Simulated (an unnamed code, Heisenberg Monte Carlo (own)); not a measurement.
# FeBiO3: checking a spin model with pencil and paper

Task: from a short table of exchange couplings for FeBiO3, derive the molecular field and what follows from it.

Method: PBEsol with U = 4.5 eV on Fe d; plane-wave spin-polarised DFT, collinear, default PAW files, exchange couplings from one run's states, in the unnamed code.

In doubt: couplings from runs with rigid moments are approximate, which bears on exchange couplings and what follows from them.

## Step 1: Set-up

The structure is trigonal, space group R-3m (No. 166). Conventional cell: a = 5.569 Å, b = 5.569 Å, c = 6.893 Å, α = 90.00°, β = 90.00°, γ = 120.00°. Fe has 6 O at 1.98 Å nearest. Nearest to Bi lie 12 O at 2.78 to 2.80 Å. Nearest to O lie 2 Fe at 1.98 Å and 4 Bi at 2.78 to 2.80 Å. Farther neighbours and most contacts between anions are not listed.

## Step 2: The couplings

File input.yaml:

```yaml
crystal:
  lattice:
    - [5.5694287956, 3.2155112144, 4.5951242118]
    - [0.0, 3.2155112144, 4.5951242118]
    - [2.7847143978, -1.6077556071, 4.5951242118]
  atoms:
    - { symbol: Fe, position: [0.75, 0.5, 0.5], spin: 3.8 }
    - { symbol: Fe, position: [0.25, 0.5, 0.5], spin: -3.8 }
    - { symbol: Bi, position: [0.0, 0.0, 0.0] }
    - { symbol: Bi, position: [0.5, 0.0, 0.0] }
    - { symbol: O, position: [0.5, 0.5, 0.5] }
    - { symbol: O, position: [0.0, 0.5, 0.5] }
    - { symbol: O, position: [0.0, 0.0, 0.5] }
    - { symbol: O, position: [0.5, 0.0, 0.5] }
    - { symbol: O, position: [0.0, 0.5, 0.0] }
    - { symbol: O, position: [0.5, 0.5, 0.0] }
magnetization:
  spin_polarized: true
kpoints:
  mp_grid: { grid: [3, 6, 6] }
  band_path:
    path:
      - [0.0, 0.0, 0.0]
      - [0.5, 0.5, 0.5]
      - [0.5, 0.2482787184, 0.7517212816]
      - [0.0034425633, -0.2482787184, 0.5]
      - [0.5, 0.0, 0.5]
      - [0.0, 0.0, 0.0]
      - [0.0, -0.3741393592, 0.3741393592]
    npoints: 11
hamiltonian:
  xc: pbesol
  hubbard:
    sites: [{ species: Fe, l: d, u_eff: 4.5, starting_ns: occupation_matrices }]
    projectors: ortho-atomic
scf:
  occupations: { method: fermi_dirac, width: 0.05 }
  lower_state_search: "off"
output:
  write_bands: true
  eigenstates:
    nscf_kmesh: { grid: [3, 6, 6] }
    top_band: c73
    exchange_couplings: { magnetic: [{ species: Fe }] }
checkpoint:
  read: ground.run
```

Started as:

```bash
dft run input.yaml --threads 8 --pin off --max-ram 15360MiB --backend cpu --events-out ev --progress --plain --runs-dir out
```

Numbers of over 12 decimals in the logs are rounded to 6 here.

Log:

```text
[...]
k-point 1 ↑: bands = [... 45 lower, 10.5856, 10.5982, 10.8622, 10.9381, 13.9553, 13.9953, 14.0004, 15.0311, ... 11 higher]
  k-point 2 ↑: bands = [... 45 lower, 10.1069, 10.1922, 10.8035, 10.8766, 13.1228, 13.8772, 14.1787, 14.1898, ... 11 higher]
  k-point 15 ↓: bands = [... 45 lower, 10.1302, 10.4600, 11.1531, 11.2647, 12.9786, 13.2470, 14.1438, 14.1902, ... 11 higher]
Occupation matrices written to <dir>
[key lines of the parts left out:]
SCF converged after 11 iterations
Magnetization: -0.0000 μB (49.0000 up, 49.0000 down)
Free energy (F): -36738.108171 eV
Fermi energy:    11.700265 eV
```

Run time: 58 s. Hardware: 8 threads of Arm Neoverse V2, shared host; peak memory 1.6 GiB.

This run about the antiferromagnetic state, at constrained moments, gave the couplings below. The convention is E = −Σ J_ij e_i·e_j over ordered pairs of unit vectors, so every pair counts twice and J > 0 favours parallel moments. The Fe atoms that carry the moments see the same couplings, so one of them stands for all; s is +1 for neighbours whose moment is parallel in this state and −1 for opposed ones.

```csv
distance (Å),neighbours z,s,J (meV)
3.95,6,-1,-19.2
5.57,6,+1,0.0915
5.61,6,+1,0.103
6.83,6,-1,0.0282
6.89,2,-1,0.0171
7.90,6,+1,0.712
```

Shells beyond 7.90 Å are left out: from this cut on the running sum stays, over the next shells, within 2.5 % of the sum out to 11.8 Å, so closeness to the program's value is partly built in; the exercise shows the formula.

## Step 3: The molecular field

In mean field each spin sees h = 2 J₀ m along its own direction, with J₀ = Σ z s J (the 2 comes from counting each pair twice). For classical unit spins m = coth x − 1/x with x = h/k_BT, which is x/3 for small x, so order sets in at k_BT = 2 J₀/3.

| distance (Å) | z × s × J | term (meV) | running J₀ (meV) | 2 J₀/3k_B (K) |
| --- | --- | --- | --- | --- |
| 3.95 | 6 × (-1) × (-19.2) | 115 | 115 | 891 |
| 5.57 | 6 × (+1) × (0.0915) | 0.549 | 116 | 896 |
| 5.61 | 6 × (+1) × (0.103) | 0.618 | 116 | 900 |
| 6.83 | 6 × (-1) × (0.0282) | -0.169 | 116 | 899 |
| 6.89 | 2 × (-1) × (0.0171) | -0.0342 | 116 | 899 |
| 7.90 | 6 × (+1) × (0.712) | 4.27 | 120 | 932 |

With k_B = 0.08617 meV/K: T = 2 × 120.4 / (3 × 0.08617) = 932 K. The program, summing all shells, gives 952 K.

## Step 4: A check against total energies

The energy of a collinear order is −Σ z s J a spin, with the signs s of that order. Summed by program over every pair out to 11.8 Å, against the free energies of self-consistent runs at a smearing of 0.05 eV (meV a magnetic atom, above «antiferro q=(1/2,1/2,1/2) +−»; q in fractions of the reciprocal vectors of the smallest cell):

| typed order | from the couplings | self-consistent | largest moment (μB) |
| --- | --- | --- | --- |
| antiferro q=(0,1/2,1/2) +− | 79.1 | 97.5 | 3.83 |
| antiferro q=(0,0,1/2) +− | 158 | 203 | 3.88 |
| ferro + | 234 | 344 | 3.94 |

## Step 5: Results

* J₀ from the table: 120 meV
* mean-field temperature by hand: 932 K
* mean-field temperature of the program: 952 K

**Reading.** The table gives J₀ = 120 meV and a mean-field temperature of 932 K, 2.1 % from the program's value. Summed by distance, the neighbours at 3.95 Å support the order most, with 115 meV. The couplings miss the energies of the other orders by up to 32 %; leaving out the last 1 Å of pairs moves the sums by up to 0.0113 meV. Fluctuations lower the estimate: 670 K by Tyablikov, 644 K by Monte Carlo (own code), smoothed heat-capacity peak and 712 K by its susceptibility peak, against 952 K in mean field.

To bear in mind: Couplings at another state differ pair by pair by 15 % of their summed size (both at rigid moments); this tests the other formula, not the couplings tabled. In sibling runs with other settings (the kind of rotation, the Hubbard U, the functional and Hund's J; 1 of 6 at rigid moments) the mean-field temperature, where this order stays the lowest by its couplings, runs from 893 to 1091 K; it is not, or not firmly, in 1 (U = 0). This exercise is set only for crystals whose listed pairs give the program's mean-field value within 4 %, so that agreement is no test of the method. Temperatures are for classical spins of fixed length. The cell is a database entry; whether it is the phase that this substance takes at low temperature was not checked, so the results belong to this structure alone. Left out of this account: 3 Monte Carlo runs that failed a check (kept pairs that miss the full mean field or do not join the spins in all directions, a cold end out of equilibrium, or a doubtful anisotropy). The program's own search for lower states was off in the run that this rests on.

[Logs and program files are shortened in this print: banners, set-up blocks, solver, clock and traceback lines can be left out without a mark of their own.]

[Logs are printed without paths, hosts, clocks, repeated set-up lines and the standing remarks that a program may print on its own settings, such as how far it seeks lower states.]

[Hosts, paths, dates, database ids (printed as entryN), source tags and the programs' standing remarks are cut or masked in the printed files.]

[Where a cell is said to come from a database of computed structures, the database is the Materials Project.]
